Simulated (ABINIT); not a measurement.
# CsPbCl3 (Pm-3m): Bethe-Salpeter spectra with ABINIT

Wanted: excitons and ε₂ of CsPbCl3 (Pm-3m), with cost.

Program: ABINIT 10.8.3. Level of theory: PBE and many-body steps on it, plane waves. Results are calculated unless marked as measured.

This is a report of a sequence of runs, with most program output left out.

## Step 1: The starting structure

It takes space group Pm-3m (No. 221, cubic). Conventional cell: a = 5.605 Å, b = 5.605 Å, c = 5.605 Å, α = 90.00°, β = 90.00°, γ = 90.00°. Nearest to Cs lie 12 Cl at 3.96 Å. Nearest to Pb lie 6 Cl at 2.80 Å. Nearest to Cl lie 2 Pb at 2.80 Å and 4 Cs at 3.96 Å. Farther neighbours and most contacts between anions are not listed.

The cell and positions come from the Crystallography Open Database and are kept as given unless a step says otherwise. Spin-orbit coupling is left out unless a step names it.

## Step 2: Empty states on the mesh, 2×2×2 mesh, 202 bands

This step: ABINIT 10.8.3; DFT, PBE, plane waves, norm-conserving pseudopotentials.

The sums over transitions need many empty states on a uniform mesh; this step solves for them.

Input file run.abi:

```
acell 3*1.0 Angstrom
rprim 
  5.605000000000 0.000000000000 0.000000000000
  0.000000000000 5.605000000000 0.000000000000
  0.000000000000 0.000000000000 5.605000000000
ntypat 3
znucl 55 82 17
natom 5
typat 1 2 3 3 3
xred 
  0.000000000000 0.000000000000 0.000000000000
  0.500000000000 0.500000000000 0.500000000000
  0.500000000000 0.500000000000 0.000000000000
  0.000000000000 0.500000000000 0.500000000000
  0.500000000000 0.000000000000 0.500000000000
pp_dirpath "pseudos"
pseudos "Cs.upf, Pb.upf, Cl.upf"
ecut 32
ngkpt 2 2 2
nshiftk 1
shiftk 0 0 0
kptopt 1
chksymbreak 0
iscf -2
irdden 1
istwfk *1
nband 202
nbdbuf 18
tolwfr 1e-09
nstep 60
prtvol 0
indata_prefix "in"
outdata_prefix "out"
tmpdata_prefix "tmp"
```

On the command line:

```
$ OMP_NUM_THREADS=1 mpirun -n 4 abinit run.abi > log
```

Elapsed: 2.9 min, on 4 MPI ranks of Arm Neoverse N1, shared host; peak memory 0.54 GiB.

This step gave:

```
gap                                                           : 1.932 eV
k of the valence top                                          : 0.5, 0.5, 0.5
k of the conduction bottom                                    : 0.5, 0.5, 0.5
least direct gap                                              : 1.932 eV
k points computed                                             : 4
lowest point of the top converged band, above the valence top : 46.75 eV
```

On this mesh the gap is 1.932 eV.

The density comes from a self-consistent run that is not shown.

## Step 3: Screening, 2×2×2 mesh, 184 bands, screening to 119.7 eV

The RPA dielectric matrix is built and inverted for each q.

This step: RPA screening on PBE, plane waves, norm-conserving pseudopotentials.

Changes to run.abi since step 2:

```diff
@@ -23,10 +23,11 @@
 chksymbreak 0
-iscf -2
-irdden 1
 istwfk *1
-nband 202
-nbdbuf 18
-tolwfr 1e-09
-nstep 60
-prtvol 0
+occopt 1
+irdwfk 1
+optdriver 3
+nband 184
+ecuteps 4.4
+inclvkb 2
+awtr 1
+symchi 1
 indata_prefix "in"
```

Run time: 2.1 min. Hardware: 4 MPI ranks; peak memory 2 GiB.

This step gave:

```yaml
eps_infinity_with_local_fields_on_this_mesh_along_the_program_s_q_direction: 7.218
the_same_without_local_fields: 8.216
plasma_frequency: 20.18 eV
plane_waves_in_the_screening_matrix: 515
```

Local fields lower ε∞ by 12 %. On a Γ-centred mesh this coarse the value itself is usually too large, while a short band sum pulls it down.

## Step 4: Self-energy, 2×2×2 mesh, 184 bands, screening to 119.7 eV

The self-energy is evaluated for the states that the input lists, and the levels follow from it, in one-shot runs by the linearised quasiparticle equation.

This step: G0W0 on PBE, plane waves, norm-conserving pseudopotentials.

Changes to run.abi since step 3:

```diff
@@ -26,8 +26,17 @@
 irdwfk 1
-optdriver 3
+optdriver 4
 nband 184
+gwcalctyp 0
+ecutsigx 32
+symsigma 1
+nkptgw 2
+kptgw 
+  0.5000000000 0.5000000000 0.5000000000
+  0.0000000000 0.0000000000 0.0000000000
+bdgw 
+  23 29
+  24 29
 ecuteps 4.4
-inclvkb 2
-awtr 1
-symchi 1
+irdscr 1
+ppmodel 1
 indata_prefix "in"
```

Elapsed: 63 s, on 4 MPI ranks; peak memory 1.7 GiB.

Numbers from this step:

```
G0W0 gap on the points computed              : 3.188 eV
starting gap on the mesh                     : 1.932 eV
k of the valence top                         : 0.5, 0.5, 0.5
k of the conduction bottom                   : 0.5, 0.5, 0.5
least direct G0W0 gap on the computed points : 3.188 eV
```

The gap on the mesh goes from 1.93 eV to 3.19 eV, a correction of +1.26 eV.

The gap opens by 1.256 eV; the next steps shift the empty bands rigidly by 1.256 eV.

## Step 5: Excitons

Optical absorption needs the electron-hole interaction, solved here in a basis of vertical transitions on the mesh.

This step: Bethe-Salpeter equation on PBE with a scissors shift, plane waves, norm-conserving pseudopotentials.

Changes to run.abi since step 4:

```diff
@@ -26,17 +26,17 @@
 irdwfk 1
-optdriver 4
-nband 184
-gwcalctyp 0
-ecutsigx 32
-symsigma 1
-nkptgw 2
-kptgw 
-  0.5000000000 0.5000000000 0.5000000000
-  0.0000000000 0.0000000000 0.0000000000
-bdgw 
-  23 29
-  24 29
-ecuteps 4.4
+optdriver 99
+bs_calctype 1
+mbpt_sciss 1.256 eV
+bs_loband 18
+nband 36
+bs_exchange_term 1
+bs_coulomb_term 11
+bs_coupling 0
+bs_algorithm 1
+bs_freq_mesh 0 9 0.05 eV
+zcut 0.15 eV
+ecuteps 4
+ecutwfn 16
+inclvkb 2
 irdscr 1
-ppmodel 1
 indata_prefix "in"
```

It took 65 s on 4 MPI ranks; peak memory 0.63 GiB.

Numbers from this step:

```
direct gap of the transition levels                            : 3.188 eV
transitions in the window                                      : 720
first strong exciton (over a fiftieth of the strongest listed) : 2.582 eV
lowest state                                                   : 2.582 eV
binding of the lowest state below the direct gap               : 0.6057 eV
Coulomb term of one mesh cell                                  : 0.5054 eV
```

The binding is 1.2 times the screened Coulomb term of one mesh cell (0.51 eV), so it is not shown settled.

The lowest state lies at 2.582 eV, 0.606 eV under the direct gap.

Lines within 3 meV are set at the lowest of them, and the highest group, which the list may cut short, is left out. Exciton lines, with heights relative to the strongest:

```
position (eV)  lines merged  oscillator strength, relative
        2.582             3                            100
        3.910             3                             58
        4.167             3                            0.0
        4.750             3                            0.0
        4.755             3                             11
```

The ε₂ has structure finer than the step of the table below, so its rows give means over 0.25 eV, whole bins alone (the curve runs from 0 to 9 eV). Peaks (eV: height): BSE 2.600: 30.1, 3.900: 18, 5.100: 8.44; no electron-hole interaction 3.200: 16.0, 4.600: 18.6, 5.950: 16.5, 6.550: 8.48; Kohn-Sham, no shift 1.950: 15.8, 3.350: 18.5, 4.700: 16.6, 5.300: 8.41, 8.250: 3.94.

Mean over the three Cartesian directions of q; broadening 0.15 eV; transition window only. Limits: finite bands, cutoff and mesh; no spin-orbit coupling; coarse k mesh; exciton not shown settled in the k mesh. ε₂ against photon energy; means over each step:

```
photon energy (eV)     BSE  no electron-hole interaction  Kohn-Sham, no shift
              0.25  0.0497                        0.0184                0.068
              0.50   0.105                        0.0379                0.148
              0.75   0.171                        0.0596                0.260
              1.00   0.261                        0.0854                0.445
              1.25   0.393                         0.118                0.831
              1.50   0.612                         0.161                 1.96
              1.75    1.04                         0.223                 7.42
              2.00    2.07                         0.320                 12.1
              2.25    5.87                         0.492                 3.63
              2.50    22.1                         0.862                 1.74
              2.75    15.3                          1.95                 1.81
              3.00    4.28                          7.20                 3.83
              3.25    2.47                          12.3                 13.4
              3.50    3.16                          3.76                 9.74
              3.75    9.69                          1.78                 3.08
              4.00    12.9                          1.81                 2.70
              4.25    3.97                          3.74                 3.44
              4.50    2.79                          13.1                 7.15
              4.75    4.82                          10.1                 13.5
              5.00    6.61                          3.15                 5.98
              5.25    4.87                          2.68                 7.36
              5.50    1.85                          3.44                 4.30
              5.75    1.64                          6.95                 2.48
              6.00    1.15                          13.6                 1.77
              6.25    1.28                          6.06                0.990
              6.50    1.74                          7.35                0.812
              6.75    1.88                          4.39                0.966
              7.00   0.897                          2.50                 1.27
              7.25   0.766                          1.81                 1.25
              7.50    1.02                          1.00                 1.92
              7.75    1.89                         0.823                 2.82
              8.00    1.48                         0.958                 2.81
              8.25    1.99                          1.28                 3.58
              8.50    2.83                          1.24                 2.39
              8.75    2.37                          1.91                 1.62
```

## Step 6: Triplet (no exchange term)

Changes to run.abi since step 5:

```diff
@@ -29,5 +29,5 @@
 mbpt_sciss 1.256 eV
-bs_loband 18
-nband 36
-bs_exchange_term 1
+bs_loband 20
+nband 29
+bs_exchange_term 0
 bs_coulomb_term 11
@@ -35,3 +35,3 @@
 bs_algorithm 1
-bs_freq_mesh 0 9 0.05 eV
+bs_freq_mesh 0 7 0.05 eV
 zcut 0.15 eV
```

The job ended after 13 s (4 MPI ranks; peak memory 0.54 GiB).

The lowest triplet lies at 2.449 eV; without spin-orbit coupling triplets are dark, so no spectrum is read.

## Step 7: Beyond Tamm-Dancoff

Changes to run.abi since step 6:

```diff
@@ -31,5 +31,5 @@
 nband 29
-bs_exchange_term 0
+bs_exchange_term 1
 bs_coulomb_term 11
-bs_coupling 0
+bs_coupling 1
 bs_algorithm 1
```

Elapsed: 16 s, on 4 MPI ranks; peak memory 0.54 GiB; 62 s of CPU time.

This step gave:

```
direct gap of the transition levels              : 3.188 eV
transitions in the window                        : 168
lowest state                                     : 2.59 eV
binding of the lowest state below the direct gap : 0.5980 eV
Coulomb term of one mesh cell                    : 0.5054 eV
```

The binding is 1.2 times the screened Coulomb term of one mesh cell (0.51 eV), so it is not shown settled.

The lowest state lies at 2.590 eV, 0.598 eV under the direct gap.

The ε₂ has structure finer than the step of the table below, so its rows give means over 0.25 eV, whole bins alone (the curve runs from 0 to 6.95 eV). Peaks (eV: height): BSE 2.600: 28.6, 3.900: 17.1, 5.100: 8.41; no electron-hole interaction 3.200: 16.0, 4.600: 18.6, 5.950: 16.4, 6.550: 8.15; Kohn-Sham, no shift 1.950: 15.8, 3.350: 18.4, 4.700: 16.5, 5.300: 8.07.

Mean over the three Cartesian directions of q; broadening 0.15 eV; transition window only. Limits: finite bands, cutoff and mesh; no spin-orbit coupling; coarse k mesh; exciton not shown settled in the k mesh. The ε₂ by photon energy; means over each step:

```
photon energy (eV)     BSE  no electron-hole interaction  Kohn-Sham, no shift
              0.25  0.0463                        0.0180               0.0674
              0.50  0.0974                        0.0371                0.147
              0.75   0.160                        0.0585                0.258
              1.00   0.243                        0.0838                0.443
              1.25   0.366                         0.116                0.828
              1.50   0.571                         0.158                 1.96
              1.75   0.966                         0.220                 7.42
              2.00    1.92                         0.316                 12.1
              2.25    5.41                         0.488                 3.62
              2.50    20.5                         0.857                 1.73
              2.75    14.8                          1.95                 1.80
              3.00    4.10                          7.20                 3.82
              3.25    2.34                          12.3                 13.3
              3.50    2.94                          3.75                 9.72
              3.75    8.97                          1.77                 3.06
              4.00    12.6                          1.80                 2.67
              4.25    3.83                          3.73                 3.41
              4.50    2.46                          13.1                 7.11
              4.75    4.22                          10.0                 13.4
              5.00    6.35                          3.13                 5.81
              5.25    5.06                          2.66                 7.04
              5.50    1.64                          3.41                 3.50
              5.75    1.03                          6.90                 1.93
              6.00   0.888                          13.5                 1.40
              6.25   0.888                          5.90                0.823
              6.50   0.899                          7.03                0.686
              6.75    1.20                          3.60                0.810
```

## Step 8: Dielectric constant by perturbation theory

The response to a uniform field gives ε∞, a yardstick for the screening that GW builds on its mesh.

This step: DFT, PBE, linear response to an electric field, plane waves, norm-conserving pseudopotentials.

Changes to run.abi since step 7:

```diff
@@ -18,25 +18,31 @@
 ecut 32
-ngkpt 2 2 2
+ngkpt 4 4 4
 nshiftk 1
-shiftk 0 0 0
-kptopt 1
+shiftk 0.5 0.5 0.5
 chksymbreak 0
+ndtset 3
+nband 26
+occopt 1
 istwfk *1
-occopt 1
-irdwfk 1
-optdriver 99
-bs_calctype 1
-mbpt_sciss 1.256 eV
-bs_loband 20
-nband 29
-bs_exchange_term 1
-bs_coulomb_term 11
-bs_coupling 1
-bs_algorithm 1
-bs_freq_mesh 0 7 0.05 eV
-zcut 0.15 eV
-ecuteps 4
-ecutwfn 16
-inclvkb 2
-irdscr 1
+nstep 60
+tolwfr1 1e-18
+iscf2 -3
+rfelfd2 2
+kptopt2 2
+getwfk2 1
+tolwfr2 1e-18
+rfelfd3 3
+kptopt3 2
+getwfk3 1
+getddk3 2
+tolvrs3 1e-08
+rfdir 1 1 1
+nqpt2 1
+nqpt3 1
+qpt 0 0 0
+prtwf3 0
+prtden 0
+optforces1 0
+optstress1 0
+kptopt1 1
 indata_prefix "in"
```

It took 13 min on 4 MPI ranks; peak memory 0.87 GiB.

The field response gives a mean ε∞ of 3.43, which the model screening below takes as its input.

## Step 9: Model screening

This step: Bethe-Salpeter equation on PBE with a scissors shift, plane waves, norm-conserving pseudopotentials.

Changes to run.abi since step 8:

```diff
@@ -18,31 +18,28 @@
 ecut 32
-ngkpt 4 4 4
+ngkpt 2 2 2
 nshiftk 1
-shiftk 0.5 0.5 0.5
+shiftk 0 0 0
+kptopt 1
 chksymbreak 0
-ndtset 3
-nband 26
+istwfk *1
 occopt 1
-istwfk *1
-nstep 60
-tolwfr1 1e-18
-iscf2 -3
-rfelfd2 2
-kptopt2 2
-getwfk2 1
-tolwfr2 1e-18
-rfelfd3 3
-kptopt3 2
-getwfk3 1
-getddk3 2
-tolvrs3 1e-08
-rfdir 1 1 1
-nqpt2 1
-nqpt3 1
-qpt 0 0 0
-prtwf3 0
-prtden 0
-optforces1 0
-optstress1 0
-kptopt1 1
+irdwfk 1
+optdriver 99
+bs_calctype 1
+mbpt_sciss 1.256 eV
+bs_loband 18
+nband 36
+bs_exchange_term 1
+bs_coulomb_term 21
+bs_coupling 0
+bs_algorithm 2
+bs_freq_mesh 0 9 0.05 eV
+zcut 0.15 eV
+ecuteps 4
+ecutwfn 16
+inclvkb 2
+mdf_epsinf 3.43
+irdden 1
+bs_haydock_niter 300
+bs_haydock_tol -0.02 0
 indata_prefix "in"
```

Elapsed: 65 s, on 4 MPI ranks; peak memory 0.56 GiB; 4.3 min of CPU time.

Numbers from this step:

```
direct gap of the transition levels : 3.188 eV
transitions in the window           : 720
Coulomb term of one mesh cell       : 1.063 eV
```

## Step 10: Empty states on the mesh, 4×4×4 mesh, 43 bands

This step: DFT, PBE, plane waves, norm-conserving pseudopotentials.

Changes to run.abi since step 9:

```diff
@@ -18,28 +18,15 @@
 ecut 32
-ngkpt 2 2 2
+ngkpt 4 4 4
 nshiftk 1
-shiftk 0 0 0
-kptopt 1
+shiftk 0.11 0.21 0.31
+kptopt 3
 chksymbreak 0
+iscf -2
+irdden 1
 istwfk *1
-occopt 1
-irdwfk 1
-optdriver 99
-bs_calctype 1
-mbpt_sciss 1.256 eV
-bs_loband 18
-nband 36
-bs_exchange_term 1
-bs_coulomb_term 21
-bs_coupling 0
-bs_algorithm 2
-bs_freq_mesh 0 9 0.05 eV
-zcut 0.15 eV
-ecuteps 4
-ecutwfn 16
-inclvkb 2
-mdf_epsinf 3.43
-irdden 1
-bs_haydock_niter 300
-bs_haydock_tol -0.02 0
+nband 43
+nbdbuf 4
+tolwfr 1e-09
+nstep 60
+prtvol 0
 indata_prefix "in"
```

Wall time 6.5 min (4 MPI ranks); peak memory 0.74 GiB; 26 min of CPU time.

This step gave:

* gap: 2.230 eV
* k of the valence top: -0.4725, -0.4475, -0.4225
* k of the conduction bottom: -0.4725, -0.4475, -0.4225
* least direct gap: 2.230 eV
* k points computed: 64
* lowest point of the top converged band, above the valence top: 8.003 eV

On this mesh the gap is 2.230 eV.

## Step 11: Denser, shifted k mesh (4×4×4)

This step: Bethe-Salpeter equation on PBE with a scissors shift, plane waves, norm-conserving pseudopotentials.

Changes to run.abi since step 10:

```diff
@@ -23,10 +23,23 @@
 chksymbreak 0
-iscf -2
+istwfk *1
+occopt 1
+irdwfk 1
+optdriver 99
+bs_calctype 1
+mbpt_sciss 1.256 eV
+bs_loband 18
+nband 36
+bs_exchange_term 1
+bs_coulomb_term 21
+bs_coupling 0
+bs_algorithm 2
+bs_freq_mesh 0 9 0.05 eV
+zcut 0.15 eV
+ecuteps 3
+ecutwfn 16
+inclvkb 2
+mdf_epsinf 3.43
 irdden 1
-istwfk *1
-nband 43
-nbdbuf 4
-tolwfr 1e-09
-nstep 60
-prtvol 0
+bs_haydock_niter 300
+bs_haydock_tol -0.02 0
 indata_prefix "in"
```

Run time: 37 min. Hardware: 4 MPI ranks; peak memory 2.6 GiB; 2.5 h of CPU time.

This step gave:

```
direct gap of the transition levels : 3.486 eV
transitions in the window           : 5760
Coulomb term of one mesh cell       : 0.5313 eV
```

## Step 12: Empty states on the mesh, 4×4×4 mesh, 43 bands

This step: DFT, PBE, plane waves, norm-conserving pseudopotentials.

Changes to run.abi since step 11:

```diff
@@ -23,23 +23,10 @@
 chksymbreak 0
+iscf -2
+irdden 1
 istwfk *1
-occopt 1
-irdwfk 1
-optdriver 99
-bs_calctype 1
-mbpt_sciss 1.256 eV
-bs_loband 18
-nband 36
-bs_exchange_term 1
-bs_coulomb_term 21
-bs_coupling 0
-bs_algorithm 2
-bs_freq_mesh 0 9 0.05 eV
-zcut 0.15 eV
-ecuteps 3
-ecutwfn 16
-inclvkb 2
-mdf_epsinf 3.43
-irdden 1
-bs_haydock_niter 300
-bs_haydock_tol -0.02 0
+nband 43
+nbdbuf 4
+tolwfr 1e-09
+nstep 60
+prtvol 0
 indata_prefix "in"
```

Run time: 6.5 min. Hardware: 4 MPI ranks; peak memory 0.74 GiB; 26 min of CPU time.

This step gave:

* gap: 2.230 eV
* k of the valence top: -0.4725, -0.4475, -0.4225
* k of the conduction bottom: -0.4725, -0.4475, -0.4225
* least direct gap: 2.230 eV
* k points computed: 64
* lowest point of the top converged band, above the valence top: 8.003 eV

On this mesh the gap is 2.230 eV.

(Continued in part 2 of 2.)

[Paths, hosts, dates, memory and timing lines, banners, echoed tables and standing remarks are left out of the program output.]

[Logs are printed without paths, hosts, clocks, repeated set-up lines and the standing remarks that a program may print on its own settings, such as how far it seeks lower states.]

[Runs of the session that timed out or met a known fault of the program may be left out.]

[Hosts, paths, dates, database ids (printed as entryN), source tags and the programs' standing remarks are cut or masked in the printed files.]

[G0W0 gaps are taken among the corrected bands and points alone; a level outside them can change the order at an edge.]

[Where the unnamed code stands beside ABINIT at settings called matched, ABINIT's density can come from a denser mesh and the files from another edition; pairs whose starting gaps differed by over 0.03 eV were left out, so agreement reads better than it is.]
